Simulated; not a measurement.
## Quasiparticle gap of AlPO4 (I-4)

Aim: the quasiparticle gap of AlPO4 (I-4), starting from HSE06.

Program: the unnamed code. Level of theory: HSE06, then G0W0 on it, plane waves, PAW. Results are calculated unless marked as measured.

## Step 1: Set-up

The structure is tetragonal, space group I-4 (No. 82). The conventional cell has a = 5.021 Å, b = 5.021 Å, c = 7.378 Å, α = 90.00°, β = 90.00°, γ = 90.00°. Al has 4 O at 1.73 Å nearest. P has 4 O at 1.52 Å nearest. O has 1 P at 1.52 Å and 1 Al at 1.73 Å nearest. Farther neighbours and most contacts between anions are not listed.

As a file:

```cif
data_structure
_symmetry_space_group_name_H-M 'P 1'
_symmetry_Int_Tables_number 1
_cell_length_a 5.1199
_cell_length_b 5.1199
_cell_length_c 5.1199
_cell_angle_alpha 121.277
_cell_angle_beta 121.277
_cell_angle_gamma 87.802
_cell_volume 92.99
loop_
_atom_site_label
_atom_site_type_symbol
_atom_site_fract_x
_atom_site_fract_y
_atom_site_fract_z
_atom_site_occupancy
Al1 Al 0.00000 0.00000 0.00000 1
P2 P 0.75000 0.25000 0.50000 1
O3 O 0.96198 0.59811 0.82492 1
O4 O 0.86295 0.03802 0.63613 1
O5 O 0.77319 0.13705 0.17508 1
O6 O 0.40189 0.22681 0.36387 1
```

The cell and positions are those that the Materials Project relaxed with its own functionals (PBE, PBE+U or r2SCAN), kept fixed.

The logs state that the PAW files were generated under PBE.

## Step 2: The starting point: HSE06

HSE06 mixes in a quarter of exact exchange at short range.

This step: DFT, HSE06, plane waves, PAW; PAW set soft_1.

input.yaml reads:

```yaml
crystal:
  lattice:
    - [-2.5103561541, 2.5103561541, 3.6890807833]
    - [2.5103561541, -2.5103561541, 3.6890807833]
    - [2.5103561541, 2.5103561541, -3.6890807833]
  atoms:
    - { symbol: Al, position: [0.0, 0.0, 0.0] }
    - { symbol: P, position: [0.75, 0.25, 0.5] }
    - { symbol: O, position: [0.96197863, 0.59811174, 0.82492434] }
    - { symbol: O, position: [0.86294571, 0.03802137, 0.63613311] }
    - { symbol: O, position: [0.7731874, 0.13705429, 0.17507566] }
    - { symbol: O, position: [0.40188826, 0.2268126, 0.36386689] }
kpoints:
  mp_grid: { grid: [4, 4, 4] }
  band_path:
    path:
      - [0.0, 0.0, 0.0]
      - [0.0, 0.0, 0.5]
      - [0.25, 0.25, 0.25]
      - [0.0, 0.5, 0.0]
      - [0.5, 0.5, -0.5]
      - [0.36576422, 0.63423578, -0.36576422]
      - [-0.36576422, 0.36576422, 0.36576422]
      - [-0.23152845, 0.23152845, 0.5]
    npoints: 1
hamiltonian:
  xc: hse06
  pseudopotentials: { kind: paw, paw: { folder: soft_1 } }
scf:
  occupations: { method: fixed }
  n_extra_bands: 6
output:
  eigenvalues: true
```

Launch:

```bash
> dft run input.yaml --threads 2 --pin off --max-ram 73728MiB --backend cuda --events-out ev --progress --plain --runs-dir out --devices 1 --max-vram 13GiB
```

Numbers of over 12 decimals in the logs are rounded to 6 here.

The program printed:

```text
scf.n_extra_bands = 6 over 16 filled bands (N_el = 32.0): the run solves 22 bands
GPUs: using 1 of 1 available (devices: 1).
Engine: dft, x86_64-unknown-linux-gnu
Pseudopotentials: kind: paw
Pseudopotential: Al, paw, valence charge 3, recommended cutoff 420 eV (normal), soft_1/Al.paw
Pseudopotential: P, paw, valence charge 5, recommended cutoff 420 eV (normal), soft_1/P.paw
Pseudopotential: O, paw, valence charge 6, recommended cutoff 420 eV (normal), soft_1/O.paw
Functional definition: HSE06
  parameter a = 0.25
  parameter omega = 0.11/bohr
  exchange = pbe_x - a*pbe_x_sr(omega) + a*exact_x_sr(omega)
  correlation = pbe_c
davidson cushion auto → on  (no smearing: the cushion is to keep the highest requested band from converging to the state above it; pin scf.eigensolver.cushion to override)
device memory: the entry about to start is reckoned to put 0.8 GiB on a device that reports 45.4 GiB free (of which the cap on the GPU budget leaves the run 13.0 GiB)
GPU FFT provider: cuFFT
GPU libraries: cuBLAS 13.8.2, cuFFT 12.4.0, cuSOLVER 12.3.4
Crystal: 6 atoms, lattice volume = 92.993 Å³
Basis set: ecut = 420 eV, 1849 PW (Γ)
Bands: 22, of which v1, the nominal top of the filled ones, is band 16 counted from 1 (15 counted from 0)
Symmetry: 4 space group operations
Space group: I-4 (ITA 82), of the structure as read, at distance tolerance 4.5e-5 Å
k-points: 14 of 64 (time reversal used)
Non-local potential: Al, projectors of the file, l = 0: 2, l = 1: 2, l = 2: 1
Non-local potential: P, projectors of the file, l = 0: 2, l = 1: 2, l = 2: 1
Non-local potential: O, projectors of the file, l = 0: 2, l = 1: 2, l = 2: 1
PAW form: soft (Blöchl's): semilocal exchange-correlation on the pseudo side does not see the compensation charge
PAW frozen core: Al, regenerated for the run's functional, and the local potential with it (the file was generated under x = pbe(κ = 0.804, μ = 0.219515), c = pbe(β = 0.066725))
PAW frozen core: P, regenerated for the run's functional, and the local potential with it (the file was generated under x = pbe(κ = 0.804, μ = 0.219515), c = pbe(β = 0.066725))
PAW frozen core: O, regenerated for the run's functional, and the local potential with it (the file was generated under x = pbe(κ = 0.804, μ = 0.219515), c = pbe(β = 0.066725))
PAW one-centre angular grid: Al, 110 points (default); XC on 64 Gauss nodes
PAW one-centre angular grid: P, 110 points (default); XC on 64 Gauss nodes
PAW one-centre angular grid: O, 110 points (default); XC on 96 Gauss nodes
Initial density: superposition of atomic densities (chi_scale 0.1, normalization cell, long waves kept (reshape's long-wave potential 0.00 eV rms))
Initial wavefunctions: pseudopotential atomic-orbital guess
GPU buffer pool allocated for 46656 grid points (all kernels)
GPU transforms: local potential and band sums: pruned to the plane-wave sphere, on 36×36×36
Functional: x = pbe(κ = 0.804, μ = 0.219515), c = pbe(β = 0.066725), warm-up for x = pbe(κ = 0.804, μ = 0.219515) + 0.25 (exact − pbe) at short range (hse, ω = 0.207870 Å⁻¹), c = pbe(β = 0.066725); HSE06 as pw.x's `hse` composes it (authors' and Libxc's form: `xc: wpbeh`)
SCF iter   1: F=—  HF=-3572.249409 eV  |F-HF|=—  |Δ(HF+E_count)|=         —  Δρ=1.25e-1  dr2=1.27e1  ethr=1.00e-1  ⟨swp⟩=5.4  Hψ=1132  notcnv=0
preconditioner: auto → none  [insulator: Δε(μ)=7.517 eV  Ē_g=18.082 eV  n_scr=14 (ndim 8)  ℏωp=21.8 eV  f_vac=0.165]
SCF iter   2: F=—  HF=-3569.228807 eV  |F-HF|=—  |Δ(HF+E_count)|=    3.02e0  Δρ=6.38e-2  dr2=1.67e0  ethr=3.97e-2  ⟨swp⟩=3.2  Hψ=917  notcnv=0  defer=1
iter 3 solved again at ethr=4.67e-4 eV; its pass at ethr=5.22e-3 eV (dr2=1.49e-1 eV) is discarded
SCF iter   3: F=—  HF=-3568.802818 eV  |F-HF|=—  |Δ(HF+E_count)|=   4.26e-1  Δρ=1.99e-2  dr2=1.50e-1  ethr=4.67e-4  ⟨swp⟩=3.1  Hψ=1557  notcnv=0  defer=1
SCF iter   4: F=-3568.811273 eV  HF=-3568.813129 eV  |F-HF|=1.86e-3  |Δ(HF+E_count)|=   1.03e-2  Δρ=2.14e-3  dr2=2.68e-3  ethr=4.67e-4  ⟨swp⟩=3.1  Hψ=767  notcnv=0
SCF 1 stopped early in 4 iterations: F = -3568.811273 eV  dr2 = 2.68e-3
  greatest PAW one-centre occupation: 0.863 electrons in one spin orbital (limit 2), on the O atom at site 4 (counted from 0), in its partial waves of l = 0
device memory: the entry about to start is reckoned to put 1.4 GiB on a device that reports 45.4 GiB free (of which the cap on the GPU budget leaves the run 13.0 GiB)
GPU FFT provider: cuFFT
GPU libraries: cuBLAS 13.8.2, cuFFT 12.4.0, cuSOLVER 12.3.4
Initial density: handed on by an earlier stage of this run
Initial wavefunctions: those handed on with the density
GPU buffer pool allocated for 46656 grid points (all kernels)
GPU transforms: local potential and band sums: pruned to the plane-wave sphere, on 36×36×36
Functional: x = pbe(κ = 0.804, μ = 0.219515) + 0.25 (exact − pbe) at short range (hse, ω = 0.207870 Å⁻¹), c = pbe(β = 0.066725); HSE06 as pw.x's `hse` composes it (authors' and Libxc's form: `xc: wpbeh`)
Exchange kernel: α = 0.2500, screened, ω = 0.2079 Å⁻¹, Wigner–Seitz truncation, v(0) = 1044.5117 eV·Å³, q-mesh 4×4×4, nearest image of the exchange supercell L = 20.08 Å, pair-density grid 20×20×20, without the augmentation charges, whose exchange is taken in its separable form by FFT convolution over the k-point mesh (sized by the pseudopotential files, 30×30×27 at the most), smooth part of the exact exchange by density-matrix convolution in up to 1.92 GiB of GPU memory as planned if the GPU has room (build and FFT work areas not counted)
Frozen-core exchange: fock
SCF iter   1: F=—  HF=-3569.439742 eV  |F-HF|=—  |Δ(HF+E_count)|=         —  Δρ=6.77e-3  dr2=4.29e-2  ethr=8.37e-5  ⟨swp⟩=6.4  Hψ=1382  notcnv=0
preconditioner: auto → none  [insulator: Δε(μ)=7.647 eV  Ē_g=19.216 eV  n_scr=14 (ndim 8)  ℏωp=21.8 eV  f_vac=0.269]
SCF iter   2: F=—  HF=-3569.424959 eV  |F-HF|=—  |Δ(HF+E_count)|=   1.48e-2  Δρ=1.83e-3  dr2=3.10e-3  ethr=8.37e-5  ⟨swp⟩=3.0  Hψ=787  notcnv=0
SCF iter   3: F=—  HF=-3569.434336 eV  |F-HF|=—  |Δ(HF+E_count)|=   9.38e-3  Δρ=7.04e-4  dr2=3.24e-4  ethr=6.86e-6  ⟨swp⟩=4.6  Hψ=1068  notcnv=0
SCF iter   4: F=—  HF=-3569.434226 eV  |F-HF|=—  |Δ(HF+E_count)|=   1.10e-4  Δρ=7.88e-5  dr2=1.21e-5  ethr=9.21e-7  ⟨swp⟩=3.1  Hψ=852  notcnv=0
SCF iter   5: F=-3569.434327 eV  HF=-3569.434328 eV  |F-HF|=1.58e-6  |Δ(HF+E_count)|=   1.02e-4  Δρ=6.92e-5  dr2=2.81e-6  ethr=1.44e-8  ⟨swp⟩=6.7  Hψ=1357  notcnv=0  defer=11
SCF 2 stopped early in 5 iterations: F = -3569.434327 eV  dr2 = 2.81e-6
  greatest PAW one-centre occupation: 0.866 electrons in one spin orbital (limit 2), on the O atom at site 5 (counted from 0), in its partial waves of l = 0
hybrid outer 1: dexx = +1.170e-2 eV, tail = 2.78e-5 eV
GPU FFT provider: cuFFT
GPU libraries: cuBLAS 13.8.2, cuFFT 12.4.0, cuSOLVER 12.3.4
GPU buffer pool allocated for 46656 grid points (all kernels)
GPU transforms: local potential and band sums: pruned to the plane-wave sphere, on 36×36×36
Exchange kernel: α = 0.2500, screened, ω = 0.2079 Å⁻¹, Wigner–Seitz truncation, v(0) = 1044.5117 eV·Å³, q-mesh 4×4×4, nearest image of the exchange supercell L = 20.08 Å, pair-density grid 20×20×20, without the augmentation charges, whose exchange is taken in its separable form by FFT convolution over the k-point mesh (sized by the pseudopotential files, 30×30×27 at the most), smooth part of the exact exchange by density-matrix convolution in up to 1.92 GiB of GPU memory as planned if the GPU has room (build and FFT work areas not counted)
Frozen-core exchange: fock
SCF iter   1: F=—  HF=-3569.434479 eV  |F-HF|=—  |Δ(HF+E_count)|=         —  Δρ=4.45e-5  dr2=8.19e-7  ethr=4.35e-7  ⟨swp⟩=4.3  Hψ=756  notcnv=0
preconditioner: auto → none  [insulator: Δε(μ)=7.625 eV  Ē_g=19.188 eV  n_scr=14 (ndim 8)  ℏωp=21.8 eV  f_vac=0.277]
SCF iter   2: F=—  HF=-3569.434479 eV  |F-HF|=—  |Δ(HF+E_count)|=   6.58e-7  Δρ=2.09e-5  dr2=2.06e-7  ethr=2.05e-9  ⟨swp⟩=4.9  Hψ=1245  notcnv=0
SCF iter   3: F=-3569.434479 eV  HF=-3569.434479 eV  |F-HF|=1.70e-8  |Δ(HF+E_count)|=   1.55e-8  Δρ=7.37e-6  dr2=3.69e-8  ethr=5.83e-10  ⟨swp⟩=3.1  Hψ=977  notcnv=0
SCF 3 converged in 3 iterations: F = -3569.434479 eV  dr2 = 3.69e-8
hybrid outer 2: dexx = +2.113e-7 eV, tail = 8.76e-8 eV, Δε = 1.67e-3 eV (about 1.20e-4 eV left of the loop's levels)
device memory: the entry about to start is reckoned to put 0.5 GiB on a device that reports 45.4 GiB free (of which the cap on the GPU budget leaves the run 13.0 GiB)
NSCF: frozen V_eff on 8 k-points
hybrid SCF converged: 2 outer / 8 inner (+4 warm-up), last move |dexx| = 2.11e-7 eV, tail = 8.76e-8 eV
Stability not checked: this state was not tested for a lower state beside it, because the functional holds exact exchange (a hybrid, or Hartree-Fock), whose exchange loop this test does not read (fock_operator; see scf.lower_state_search)
Free energy (F): -3569.434480 eV
Frozen-core exchange: fock
Harris-Foulkes:  -3569.434480 eV  (|F-HF|=1.70e-8)
Internal energy: -3569.434480 eV  (E = F + TS)
E sigma→0 (E₀):  -3569.434480 eV
Fermi energy:    -0.858630 eV
--- Per-component energies (eV) ---
  E_band       = -262.790369
  E_kinetic    = 795.407323
  E_local      = -2464.584736  (includes V_loc(G=0)·N_el)
  E_nonlocal   = 244.017623
  E_hartree    = 937.218764
  E_xc         = -322.642038
  E_vxc        = -367.925756  (∫ρ·V_xc dr)
  E_exx        = -92.577100  (= α·E_x^exact, valence–valence)
  E_paw        = -1669.368265  (= ΣΔE_a)
  E_vpaw       = -158.995835  (= ΣTr[D̂ρ^β])
  E_aug_tail   = 0.003139  (compensation charges beyond the density's cutoff)
  E_ewald      = -996.682051
  E_core_change = -0.227139  (= ΣΔE_core)
  E_smearing   = -0.000000  (= −TS)
  E_closure    = 0.000000  (closes the sum)
  Σ components = -3569.434480   (vs F -3569.434480, Δ=9.09e-13)
--- Band table (eV; the first three rows and the last of 14) ---
  k-point 0: bands = [... 12 lower, -2.5992, -1.4632, -0.8586, -0.8586, 6.7668, 9.9975, 11.7191, 11.7191, ... 2 higher]
  k-point 1: bands = [... 12 lower, -2.6939, -1.4023, -1.0297, -0.9816, 7.9229, 10.5565, 10.8445, 11.3601, ... 2 higher]
  k-point 2: bands = [... 12 lower, -2.5211, -1.4330, -1.1647, -1.1545, 9.6447, 10.3244, 11.2428, 11.3327, ... 2 higher]
  k-point 13: bands = [... 12 lower, -3.0600, -1.7760, -1.1365, -1.1365, 9.5210, 10.0785, 11.3524, 11.3524, ... 2 higher]
```

Wall time 17 s (1 × NVIDIA H100 80GB HBM3 (shared by 6 runs) with 2 threads of AMD EPYC 7R13 (Zen 3), shared host); peak memory 1.2 GiB.

The column dr2 measures how far the density is from self-consistency, as an energy; F and HF (Harris–Foulkes) agree once it is small.

Numbers from this step:

* gap: 7.625 eV
* valence top at: Γ
* conduction bottom at: Γ
* least direct gap: 7.625 eV
* exact-exchange fraction: 0.25

Over mesh and listed points the gap is 7.625 eV, direct, at k = Γ.

(Part 1 of 2 ends here.)

[Paths, hosts, dates, memory and timing lines, banners, echoed tables and standing remarks are left out of the program output.]

[Logs are printed without paths, hosts, clocks, repeated set-up lines and the standing remarks that a program may print on its own settings, such as how far it seeks lower states.]

[Runs of the session that timed out or met a known fault of the program may be left out.]

[Cells called generated may have been cut or substituted from an entry of the Crystallography Open Database or the Materials Project.]

[Hosts, paths, dates, database ids (printed as entryN), source tags and the programs' standing remarks are cut or masked in the printed files.]

[Where an RPA ε∞ is given, it is that of the G0W0 mesh and is not shown converged in it. Names of k-points follow the symmetry that the program found, which can be lower than the space group named. Band edges on a path are those of the sampled points; other points can move an edge, and change direct to indirect where valleys lie close.]

[Hybrid gaps are those of their k-mesh and are not shown converged in it.]
